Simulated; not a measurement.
## Collinear magnetic orders of EuZnGe

Does EuZnGe prefer parallel or opposed moments?

Main program and level: unnamed code; LDA with U = 6 eV on Eu f; plane-wave spin-polarised DFT, collinear, default PAW files, self-consistent single point.

## (1) The starting structure

Symmetry: P6_3mc, No. 186, hexagonal system. The conventional cell has a = 4.503 Å, b = 4.503 Å, c = 7.680 Å, α = 90.00°, β = 90.00°, γ = 120.00°. Eu has 6 Ge at 3.09 to 3.39 Å and 6 Zn at 3.12 to 3.35 Å nearest. Nearest to Zn lie 4 Ge at 2.64 to 3.40 Å and 6 Eu at 3.12 to 3.35 Å. Nearest to Ge lie 4 Zn at 2.64 to 3.40 Å and 6 Eu at 3.09 to 3.39 Å. Farther neighbours are not listed.

## (2) Start 1: ferro ++

The density is converged from the given moments; the state reached depends on that start.

All moments start parallel, the simplest order.

The input, input.yaml:

```yaml
crystal:
  lattice:
    - [4.5026879163, 0.0, 0.0]
    - [-2.2513439581, 3.8994421208, 0.0]
    - [0.0, 0.0, 7.679618]
  atoms:
    - { symbol: Eu, position: [0.0, 0.0, 0.002695], spin: 7.0 }
    - { symbol: Eu, position: [0.0, 0.0, 0.502695], spin: 7.0 }
    - { symbol: Zn, position: [0.66666667, 0.33333333, 0.777479] }
    - { symbol: Zn, position: [0.33333333, 0.66666667, 0.277479] }
    - { symbol: Ge, position: [0.66666667, 0.33333333, 0.219825] }
    - { symbol: Ge, position: [0.33333333, 0.66666667, 0.719825] }
magnetization:
  spin_polarized: true
kpoints:
  mp_grid: { grid: [10, 10, 6] }
hamiltonian:
  xc: lda
  hubbard:
    sites: [{ species: Eu, l: f, u_eff: 6.0 }]
    projectors: ortho-atomic
scf:
  occupations: { method: fermi_dirac, width: 0.05 }
checkpoint:
  write: ground.run
  compress: false
  write_wavefunctions: false
  write_every: 100000
```

Run with:

```bash
dft run input.yaml --threads 4 --pin off --max-ram 8192MiB --backend cpu --events-out ev --progress --plain --runs-dir out
```

Numbers of over 12 decimals in the logs are rounded to 6 here.

Output:

```text
Engine: dft, aarch64-unknown-linux-gnu
Pseudopotentials: kind: paw
Pseudopotential: Eu, paw, valence charge 17, recommended cutoff 420 eV (normal), Eu.paw
Pseudopotential: Zn, paw, valence charge 12, recommended cutoff 420 eV (normal), Zn.paw
Pseudopotential: Ge, paw, valence charge 14, recommended cutoff 420 eV (normal), Ge.paw
Functional definition: SPW92
  exchange = slater_x
  correlation = pw_c
Crystal: 6 atoms, lattice volume = 134.839 Å³
Basis set: ecut = 420 eV, 2635 PW (Γ)
Bands: 61, of which v1, the nominal top of the filled ones, is band 43 counted from 1 (42 counted from 0)
Symmetry: 12 space group operations
Space group: P63mc (ITA 186), of the structure as read, at distance tolerance 5.1e-5 Å
Magnetic group: BNS 186.203 (UNI 1433), of the structure as read, at distance tolerance 5.1e-5 Å
k-points: 56 of 600 (time reversal used)
Non-local potential: Eu, projectors of the file, l = 0: 3, l = 1: 2, l = 2: 2, l = 3: 3
Non-local potential: Zn, projectors of the file, l = 0: 2, l = 1: 2, l = 2: 3, l = 3: 1
Non-local potential: Ge, projectors of the file, l = 0: 2, l = 1: 2, l = 2: 3, l = 3: 1
PAW form: soft (Blöchl's): semilocal exchange-correlation on the pseudo side does not see the compensation charge
PAW frozen core: Eu, regenerated for the run's functional, and the local potential with it (the file was generated under x = pbe(κ = 0.804, μ = 0.219515), c = pbe(β = 0.066725))
PAW frozen core: Zn, regenerated for the run's functional, and the local potential with it (the file was generated under x = pbe(κ = 0.804, μ = 0.219515), c = pbe(β = 0.066725))
PAW frozen core: Ge, regenerated for the run's functional, and the local potential with it (the file was generated under x = pbe(κ = 0.804, μ = 0.219515), c = pbe(β = 0.066725))
PAW one-centre angular grid: Eu, 590 points (default); XC on 64 Gauss nodes
PAW one-centre angular grid: Zn, 590 points (default); XC on 64 Gauss nodes
PAW one-centre angular grid: Ge, 590 points (default); XC on 64 Gauss nodes
Initial density: superposition of atomic densities (chi_scale 0.1, normalization cell, long waves kept (reshape's long-wave potential 0.00 eV rms))
Initial wavefunctions: pseudopotential atomic-orbital guess
Functional: x = slater, c = lda
SCF iter   1: F=—  HF=-32055.338568 eV  |F-HF|=—  |Δ(HF+E_count)|=         —  Δρ=5.08e-2 (↑5.08e-2 ↓3.09e-2)  dr2=4.83e0  dr2_m=1.05e0  M=14.012 μB ∫|m|=14.161 μB  β_m=0.30  ethr=3.10e-3  ⟨swp⟩=6.1  Hψ=27017  notcnv=0  defer=186
preconditioner: auto → Kerker (q_TF=auto, 2.531 Å⁻¹)  [metal: Δε(μ)=0.022 eV  Ē_g=15.510 eV  σ=0.050 eV  W_gap=0.11  n_scr=36 (ndim 8)  ℏωp=29.0 eV  f_vac=0.000  D(μ)=0.69/eV (n_scr^D=2)]
spin=Collinear: Kerker preconditioning applied to the charge; magnetization (m = ρ↑ − ρ↓) channel mixes plain (no charge-response kernel on spin).
SCF iter   2: F=—  HF=-32056.070506 eV  |F-HF|=—  |Δ(HF+E_count)|=   7.32e-1  Δρ=3.14e-2 (↑3.14e-2 ↓2.08e-2)  dr2=1.99e0  dr2_m=4.48e-1  M=14.029 μB ∫|m|=14.182 μB  β_m=0.46  ethr=3.10e-3  ⟨swp⟩=3.2  Hψ=13459  notcnv=0
SCF iter   3: F=—  HF=-32057.631878 eV  |F-HF|=—  |Δ(HF+E_count)|=    1.56e0  Δρ=1.49e-2 (↑1.49e-2 ↓7.99e-3)  dr2=6.64e-1  dr2_m=6.15e-2  M=14.065 μB ∫|m|=14.266 μB  β_m=0.63  ethr=2.31e-3  ⟨swp⟩=3.4  Hψ=18456  notcnv=0  defer=3
SCF iter   4: F=—  HF=-32057.867990 eV  |F-HF|=—  |Δ(HF+E_count)|=   2.36e-1  Δρ=4.39e-3 (↑4.39e-3 ↓4.39e-3)  dr2=6.71e-2  dr2_m=3.94e-3  M=14.065 μB ∫|m|=14.298 μB  β_m=0.61  ethr=7.72e-4  ⟨swp⟩=4.7  Hψ=20653  notcnv=0  defer=6
SCF iter   5: F=—  HF=-32057.885119 eV  |F-HF|=—  |Δ(HF+E_count)|=   1.71e-2  Δρ=3.15e-3 (↑3.15e-3 ↓2.02e-3)  dr2=2.25e-2  dr2_m=3.10e-3  M=14.058 μB ∫|m|=14.281 μB  β_m=0.63  ethr=7.81e-5  ⟨swp⟩=3.8  Hψ=13781  notcnv=0  defer=9
SCF iter   6: F=—  HF=-32057.905605 eV  |F-HF|=—  |Δ(HF+E_count)|=   2.05e-2  Δρ=1.52e-3 (↑1.52e-3 ↓1.04e-3)  dr2=7.24e-3  dr2_m=5.21e-4  M=14.056 μB ∫|m|=14.272 μB  β_m=0.81  ethr=2.62e-5  ⟨swp⟩=2.7  Hψ=11711  notcnv=0  defer=1
SCF iter   7: F=—  HF=-32057.913472 eV  |F-HF|=—  |Δ(HF+E_count)|=   7.87e-3  Δρ=1.06e-3 (↑1.06e-3 ↓3.91e-4)  dr2=1.56e-3  dr2_m=3.23e-4  M=14.054 μB ∫|m|=14.265 μB  β_m=0.67  ethr=8.42e-6  ⟨swp⟩=2.1  Hψ=12906  notcnv=0  defer=1
SCF iter   8: F=—  HF=-32057.914000 eV  |F-HF|=—  |Δ(HF+E_count)|=   5.28e-4  Δρ=3.84e-4 (↑3.84e-4 ↓1.53e-4)  dr2=4.13e-4  dr2_m=3.12e-5  M=14.053 μB ∫|m|=14.263 μB  β_m=0.83  ethr=1.82e-6  ⟨swp⟩=2.1  Hψ=12904  notcnv=0  defer=1
SCF iter   9: F=—  HF=-32057.914053 eV  |F-HF|=—  |Δ(HF+E_count)|=   5.35e-5  Δρ=1.64e-4 (↑1.64e-4 ↓4.52e-5)  dr2=4.50e-5  dr2_m=6.96e-6  M=14.054 μB ∫|m|=14.264 μB  β_m=0.92  ethr=4.80e-7  ⟨swp⟩=2.5  Hψ=13251  notcnv=0  defer=1
Initial density: handed on by an earlier stage of this run
iter 1 solved again at ethr=6.34e-8 eV; its pass at ethr=1.16e-6 eV (dr2=5.46e-5 eV) is discarded
SCF iter   1: F=—  HF=-32057.914138 eV  |F-HF|=—  |Δ(HF+E_count)|=         —  Δρ=7.03e-5 (↑7.03e-5 ↓4.53e-5)  dr2=3.02e-5  dr2_m=1.02e-6  M=14.053 μB ∫|m|=14.263 μB  ethr=6.34e-8  ⟨swp⟩=2.4  Hψ=52670  notcnv=0
iteration 1: the SCF starts in the orbital order of the open f shells that the search before it chose, by its bands or by converging an SCF in each of two, with that order's moments; no other order was found more than 0.2 meV higher (one found slightly lower counts as degenerate)
preconditioner: auto → Kerker (q_TF=auto, 2.531 Å⁻¹)  [metal: Δε(μ)=0.040 eV  Ē_g=16.536 eV  σ=0.050 eV  W_gap=0.19  n_scr=36 (ndim 8)  ℏωp=29.0 eV  f_vac=0.000  D(μ)=0.58/eV (n_scr^D=2)]
spin=Collinear: Kerker preconditioning applied to the charge; magnetization (m = ρ↑ − ρ↓) channel mixes plain (no charge-response kernel on spin).
SCF iter   2: F=—  HF=-32057.914145 eV  |F-HF|=—  |Δ(HF+E_count)|=   6.80e-6  Δρ=5.21e-5 (↑5.21e-5 ↓3.83e-5)  dr2=1.99e-5  dr2_m=1.68e-7  M=14.053 μB ∫|m|=14.263 μB  β_m=0.30  ethr=3.51e-8  ⟨swp⟩=2.1  Hψ=12673  notcnv=0
SCF iter   3: F=—  HF=-32057.914141 eV  |F-HF|=—  |Δ(HF+E_count)|=   3.74e-6  Δρ=2.60e-5 (↑2.46e-5 ↓2.60e-5)  dr2=8.28e-6  dr2_m=4.42e-8  M=14.053 μB ∫|m|=14.263 μB  β_m=0.38  ethr=2.32e-8  ⟨swp⟩=1.5  Hψ=7565  notcnv=0
SCF iter   4: F=—  HF=-32057.914139 eV  |F-HF|=—  |Δ(HF+E_count)|=   1.73e-6  Δρ=1.68e-5 (↑1.68e-5 ↓1.64e-5)  dr2=3.41e-6  dr2_m=4.96e-8  M=14.053 μB ∫|m|=14.263 μB  β_m=0.61  ethr=9.63e-9  ⟨swp⟩=1.1  Hψ=6843  notcnv=0
SCF iter   5: F=—  HF=-32057.914138 eV  |F-HF|=—  |Δ(HF+E_count)|=   1.25e-6  Δρ=4.45e-6 (↑4.38e-6 ↓4.45e-6)  dr2=1.30e-7  dr2_m=7.96e-10  M=14.053 μB ∫|m|=14.263 μB  β_m=0.81  ethr=3.97e-9  ⟨swp⟩=2.0  Hψ=9786  notcnv=0
SCF iter   6: F=-32057.914138 eV  HF=-32057.914138 eV  |F-HF|=2.47e-8  |Δ(HF+E_count)|=   1.65e-8  Δρ=2.01e-6 (↑2.01e-6 ↓1.51e-6)  dr2=2.00e-8  dr2_m=3.02e-10  M=14.053 μB ∫|m|=14.263 μB  ethr=1.16e-10  ⟨swp⟩=5.1  Hψ=21184  notcnv=0
SCF 1 converged in 6 iterations: F = -32057.914138 eV  dr2 = 2.00e-8
  greatest PAW one-centre occupation: 1.000 electrons in one spin orbital (limit 2), on the Eu atom at site 0 (counted from 0), in its partial waves of l = 0
SCF converged after 15 iterations (9 of them in the search for the orbital order of the open f shells)
Magnetization: 14.0533 μB (50.0266 up, 35.9734 down)
Absolute magnetization: 14.2642 μB (∫|ρ↑−ρ↓|, with the PAW one-centre terms)
Spin contamination: 0.0319 ħ² per cell (⟨S²⟩ above its minimum at these occupations)
Per-site moments (μB) at R_I (Å): [(6.879058, 1.273987), (6.879058, 1.273987), (-0.00319036, 1.087789), (-0.00319036, 1.087789), (-0.031723, 1.087789), (-0.031723, 1.087789)]
Free energy (F): -32057.914138 eV
Harris-Foulkes:  -32057.914138 eV  (|F-HF|=2.47e-8)
Internal energy: -32057.909027 eV  (E = F + TS)
E sigma→0 (E₀):  -32057.911583 eV
Entropy (-TS):   -0.005110 eV (-0.852 meV/atom)
Fermi energy:    10.677398 eV
--- Per-component energies (eV) ---
  E_band       = -169.613400
  E_kinetic    = 1190.119869
  E_local      = -11526.985425  (includes V_loc(G=0)·N_el)
  E_nonlocal   = 3038.724983
  E_hartree    = 4846.194343
  E_xc         = -773.353144
  E_vxc        = -642.845577  (∫ρ·V_xc dr)
  E_hubbard    = 0.449010  (on-site DFT+U / exact-exchange correction)
  E_vhub       = -40.767452  (the Hubbard potential's part of the band-sum identity)
  E_paw        = -19771.589644  (= ΣΔE_a)
  E_vpaw       = -1880.257246  (= ΣTr[D̂ρ^β])
  E_aug_tail   = -0.000183  (compensation charges beyond the density's cutoff)
  E_ewald      = -9070.669548
  E_core_change = 9.200712  (= ΣΔE_core)
  E_smearing   = -0.005110  (= −TS)
  E_closure    = -0.000000  (closes the sum)
  Σ components = -32057.914138   (vs F -32057.914138, Δ=0.00e0)
--- Band table (eV; the first three rows and the last of 112) ---
  k-point 0 ↑: bands = [... 39 lower, 8.9162, 8.9162, 8.9584, 8.9615, 8.9648, 8.9648, 9.3147, 9.3147, ... 14 higher]
  k-point 1 ↑: bands = [... 39 lower, 8.8612, 8.8798, 8.9507, 8.9507, 8.9586, 8.9613, 9.4367, 9.4367, ... 14 higher]
  k-point 2 ↑: bands = [... 39 lower, 8.8439, 8.9173, 8.9173, 8.9423, 8.9591, 8.9607, 9.5475, 9.7196, ... 14 higher]
  k-point 55 ↓: bands = [... 39 lower, 14.1118, 14.5417, 14.5417, 15.1705, 15.1705, 16.3194, 16.3194, 16.6456, ... 14 higher]
Occupation matrices written to <dir>
```

Wall time 62 s (4 threads of Arm Neoverse V2, shared host); peak memory 1.2 GiB; 3.9 min of CPU time.

The column dr2 measures how far the density is from self-consistency, as an energy; F and HF (Harris–Foulkes) agree once it is small.

Site moment by atom:

```csv
atom,site moment (μB)
Eu1,6.88
Eu2,6.88
Zn3,0.00
Zn4,0.00
Ge5,-0.03
Ge6,-0.03
```

The run ends ferromagnetic, with moments up to 6.88 μB.

## (3) Start 2: antiferro +−

Now an order with opposed moments, at the same cutoff and smearing.

input.yaml: that of step 2 with these lines changed.

```diff
@@ -7,3 +7,3 @@
     - { symbol: Eu, position: [0.0, 0.0, 0.002695], spin: 7.0 }
-    - { symbol: Eu, position: [0.0, 0.0, 0.502695], spin: 7.0 }
+    - { symbol: Eu, position: [0.0, 0.0, 0.502695], spin: -7.0 }
     - { symbol: Zn, position: [0.66666667, 0.33333333, 0.777479] }
```

Output:

```text
[...]
Crystal: 6 atoms, lattice volume = 134.839 Å³
Basis set: ecut = 420 eV, 2635 PW (Γ)
Bands: 61, of which v1, the nominal top of the filled ones, is band 43 counted from 1 (42 counted from 0)
Symmetry: 6 space group operations
[...]
k-points: 72 of 600 (time reversal used)
[...]
Starting magnetic order: altermagnet, g-wave, bulk spin-momentum locking; spin-degenerate planes through Γ normal to [0 0 1], [1 -1 0], [1 2 0], [2 1 0] of the run's lattice
[...]
SCF iter   1: F=—  HF=-32055.313946 eV  |F-HF|=—  |Δ(HF+E_count)|=         —  Δρ=4.21e-2 (↑4.21e-2 ↓4.21e-2)  dr2=4.86e0  dr2_m=1.05e0  M=0.000 μB ∫|m|=14.069 μB  β_m=0.30  ethr=3.10e-3  ⟨swp⟩=6.0  Hψ=35175  notcnv=0  defer=81
[...]
SCF iter   6: F=-32057.901263 eV  HF=-32057.901263 eV  |F-HF|=2.77e-8  |Δ(HF+E_count)|=   1.89e-8  Δρ=1.79e-6 (↑1.79e-6 ↓1.78e-6)  dr2=2.28e-8  dr2_m=3.58e-10  M=0.000 μB ∫|m|=14.224 μB  ethr=1.16e-10  ⟨swp⟩=5.7  Hψ=28653  notcnv=0
SCF 1 converged in 6 iterations: F = -32057.901263 eV  dr2 = 2.28e-8
[...]
SCF converged after 15 iterations (9 of them in the search for the orbital order of the open f shells)
Magnetization: 0.0000 μB (43.0000 up, 43.0000 down)
Absolute magnetization: 14.2266 μB (∫|ρ↑−ρ↓|, with the PAW one-centre terms)
[...]
Per-site moments (μB) at R_I (Å): [(6.880427, 1.273987), (-6.880426, 1.273987), (0.00849351, 1.087789), (-0.00849358, 1.087789), (-0.000528982, 1.087789), (0.000529112, 1.087789)]
Free energy (F): -32057.901263 eV
[...]
Internal energy: -32057.895523 eV  (E = F + TS)
E sigma→0 (E₀):  -32057.898393 eV
Entropy (-TS):   -0.005740 eV (-0.957 meV/atom)
Fermi energy:    10.683772 eV
[...]
--- Band table (eV; the first three rows and the last of 144) ---
  k-point 0 ↑: bands = [... 39 lower, 9.3875, 10.6814, 10.8445, 11.1619, 11.1689, 11.1689, 11.6781, 11.6781, ... 14 higher]
  k-point 1 ↑: bands = [... 39 lower, 9.4672, 10.1962, 10.8545, 10.9507, 10.9507, 11.2930, 11.7739, 11.7739, ... 14 higher]
  k-point 2 ↑: bands = [... 39 lower, 9.6776, 9.6776, 10.5360, 10.5360, 10.9611, 11.2998, 12.0468, 12.0468, ... 14 higher]
  k-point 71 ↓: bands = [... 39 lower, 8.9741, 9.0018, 9.7608, 9.8577, 11.3972, 11.4430, 13.7131, 14.0952, ... 14 higher]
Occupation matrices written to <dir>
```

Elapsed: 74 s, on 4 threads; peak memory 1.4 GiB; 4.9 min of CPU time.

Site moment by atom:

| atom | site moment (μB) |
| --- | --- |
| Eu1 | 6.88 |
| Eu2 | -6.88 |
| Zn3 | 0.01 |
| Zn4 | -0.01 |
| Ge5 | 0.00 |
| Ge6 | 0.00 |

The run ends antiferromagnetic, with moments up to 6.88 μB, 2.15 meV an atom above the first run in free energy.

## (4) Run 3 (antiferro q=(0,0,1/2) +−+−)

Wavevectors q are in fractions of the reciprocal vectors of the first cell as typed.

This order needs a doubled cell of 12 atoms.

input.yaml, the sections that differ from step 3:

```yaml
crystal:
  lattice:
    - [4.5026879163, 0.0, 0.0]
    - [-2.2513439581, 3.8994421208, 0.0]
    - [0.0, 0.0, 15.359236]
  atoms:
    - { symbol: Eu, position: [0.0, 0.0, 0.0013475], spin: 7.0 }
    - { symbol: Eu, position: [0.0, 0.0, 0.5013475], spin: -7.0 }
    - { symbol: Eu, position: [0.0, 0.0, 0.2513475], spin: 7.0 }
    - { symbol: Eu, position: [0.0, 0.0, 0.7513475], spin: -7.0 }
    - { symbol: Zn, position: [0.66666667, 0.33333333, 0.3887395] }
    - { symbol: Zn, position: [0.66666667, 0.33333333, 0.8887395] }
    - { symbol: Zn, position: [0.33333333, 0.66666667, 0.1387395] }
    - { symbol: Zn, position: [0.33333333, 0.66666667, 0.6387395] }
    - { symbol: Ge, position: [0.66666667, 0.33333333, 0.1099125] }
    - { symbol: Ge, position: [0.66666667, 0.33333333, 0.6099125] }
    - { symbol: Ge, position: [0.33333333, 0.66666667, 0.3599125] }
    - { symbol: Ge, position: [0.33333333, 0.66666667, 0.8599125] }
kpoints:
  mp_grid: { grid: [10, 10, 3] }
# magnetization, hamiltonian, scf, checkpoint: as in step 3
```

Output:

```text
[...]
Crystal: 12 atoms, lattice volume = 269.677 Å³
Basis set: ecut = 420 eV, 5301 PW (Γ)
Bands: 120, of which v1, the nominal top of the filled ones, is band 86 counted from 1 (85 counted from 0)
Symmetry: 6 space group operations
[...]
k-points: 36 of 300 (time reversal used)
[...]
Free energy (F): -64115.823124 eV
[...]
Internal energy: -64115.811671 eV  (E = F + TS)
E sigma→0 (E₀):  -64115.817398 eV
Entropy (-TS):   -0.011453 eV (-0.954 meV/atom)
Fermi energy:    10.667740 eV
[...]
Occupation matrices written to <dir>
[key lines of the parts left out:]
SCF converged after 17 iterations (10 of them in the search for the orbital order of the open f shells)
Magnetization: -0.0000 μB (86.0000 up, 86.0000 down)
```

It took 3.4 min on 4 threads; peak memory 2.6 GiB; 13 min of CPU time.

Site moment by atom:

```
atom  site moment (μB)
 Eu1              6.89
 Eu2             -6.89
 Eu3              6.88
 Eu4             -6.88
 Zn5             -0.01
 Zn6              0.01
 Zn7              0.00
 Zn8              0.00
 Ge9             -0.02
Ge10              0.02
Ge11             -0.01
Ge12              0.01
```

The run ends antiferromagnetic, with moments up to 6.89 μB, 0.429 meV an atom above the first run in free energy.

## (5) Order 4, typed as antiferro q=(0,1/2,1/2) +−+−

The cell is doubled to 12 atoms to hold this order.

This run holds the same structure in another cell (b 4.503 → 9.005 Å, c 15.359 → 8.902 Å, α 90.0 → 59.6°, β 90.0 → 104.6°).

input.yaml, the sections that differ from step 4:

```yaml
crystal:
  lattice:
    - [4.5026879163, 0.0, 0.0]
    - [-4.5026879162, 7.7988842416, 0.0]
    - [-2.2513439581, 3.8994421208, 7.679618]
  atoms:
    - { symbol: Eu, position: [0.0, 0.9986525, 0.002695], spin: 7.0 }
    - { symbol: Eu, position: [0.0, 0.4986525, 0.002695], spin: -7.0 }
    - { symbol: Eu, position: [0.0, 0.7486525, 0.502695], spin: 7.0 }
    - { symbol: Eu, position: [0.0, 0.2486525, 0.502695], spin: -7.0 }
    - { symbol: Zn, position: [0.66666667, 0.777927165, 0.777479] }
    - { symbol: Zn, position: [0.66666667, 0.277927165, 0.777479] }
    - { symbol: Zn, position: [0.33333333, 0.194593835, 0.277479] }
    - { symbol: Zn, position: [0.33333333, 0.694593835, 0.277479] }
    - { symbol: Ge, position: [0.66666667, 0.056754165, 0.219825] }
    - { symbol: Ge, position: [0.66666667, 0.556754165, 0.219825] }
    - { symbol: Ge, position: [0.33333333, 0.973420835, 0.719825] }
    - { symbol: Ge, position: [0.33333333, 0.473420835, 0.719825] }
kpoints:
  mp_grid: { grid: [9, 9, 9] }
# magnetization, hamiltonian, scf, checkpoint: as in step 4
```

Output:

```text
Engine: dft, aarch64-unknown-linux-gnu
Pseudopotentials: kind: paw
Pseudopotential: Eu, paw, valence charge 17, recommended cutoff 420 eV (normal), Eu.paw
Pseudopotential: Zn, paw, valence charge 12, recommended cutoff 420 eV (normal), Zn.paw
Pseudopotential: Ge, paw, valence charge 14, recommended cutoff 420 eV (normal), Ge.paw
Functional definition: SPW92
  exchange = slater_x
  correlation = pw_c
Crystal: 12 atoms, lattice volume = 269.677 Å³
Basis set: ecut = 420 eV, 5263 PW (Γ)
[...]
SCF iter  11: F=—  HF=-64115.815445 eV  |F-HF|=—  |Δ(HF+E_count)|=   5.50e-6  Δρ=8.82e-5 (↑8.82e-5 ↓8.82e-5)  dr2=5.91e-5  dr2_m=1.42e-6  M=0.000 μB ∫|m|=28.491 μB  β_m=0.67  ethr=7.23e-8  ⟨swp⟩=2.0  Hψ=32622  notcnv=0  defer=4894
SCF iter  12: F=—  HF=-64115.815524 eV  |F-HF|=—  |Δ(HF+E_count)|=   7.93e-5  Δρ=2.03e-5 (↑2.03e-5 ↓2.03e-5)  dr2=5.56e-6  dr2_m=1.08e-7  M=0.000 μB ∫|m|=28.492 μB  β_m=0.83  ethr=3.44e-8  ⟨swp⟩=2.1  Hψ=34551  notcnv=0  defer=4894
SCF iter  13: F=—  HF=-64115.815524 eV  |F-HF|=—  |Δ(HF+E_count)|=   6.19e-8  Δρ=7.25e-6 (↑7.25e-6 ↓7.25e-6)  dr2=5.38e-7  dr2_m=7.66e-9  M=0.000 μB ∫|m|=28.492 μB  β_m=0.79  ethr=3.23e-9  ⟨swp⟩=2.0  Hψ=37345  notcnv=0  defer=4894
```

It took 5 min on 4 threads; peak memory 7.2 GiB.

Residual by cycle:

cycle, log10 residual and a bar from the least value:
```
        1        1.3 ##############################
        2        0.7 ############################
        3        0.1 #########################
        4       -1.0 #####################
        5       -1.4 ###################
        6       -1.6 ###################
        8       -2.5 ###############
        9       -3.3 ############
       10       -3.9 #########
       11       -4.2 ########
       12       -5.3 ####
       13       -6.3
```

The run was cut off at its time limit.

After 13 cycles the residual stands at 5.4e-7.

[end of part 1 of 2]

[Logs and program files are shortened in this print: banners, set-up blocks, solver, clock and traceback lines can be left out without a mark of their own.]

[Logs are printed without paths, hosts, clocks, repeated set-up lines and the standing remarks that a program may print on its own settings, such as how far it seeks lower states.]

[Hosts, paths, dates, database ids (printed as entryN), source tags and the programs' standing remarks are cut or masked in the printed files.]

[Where a cell is said to come from a database of computed structures, the database is the Materials Project.]
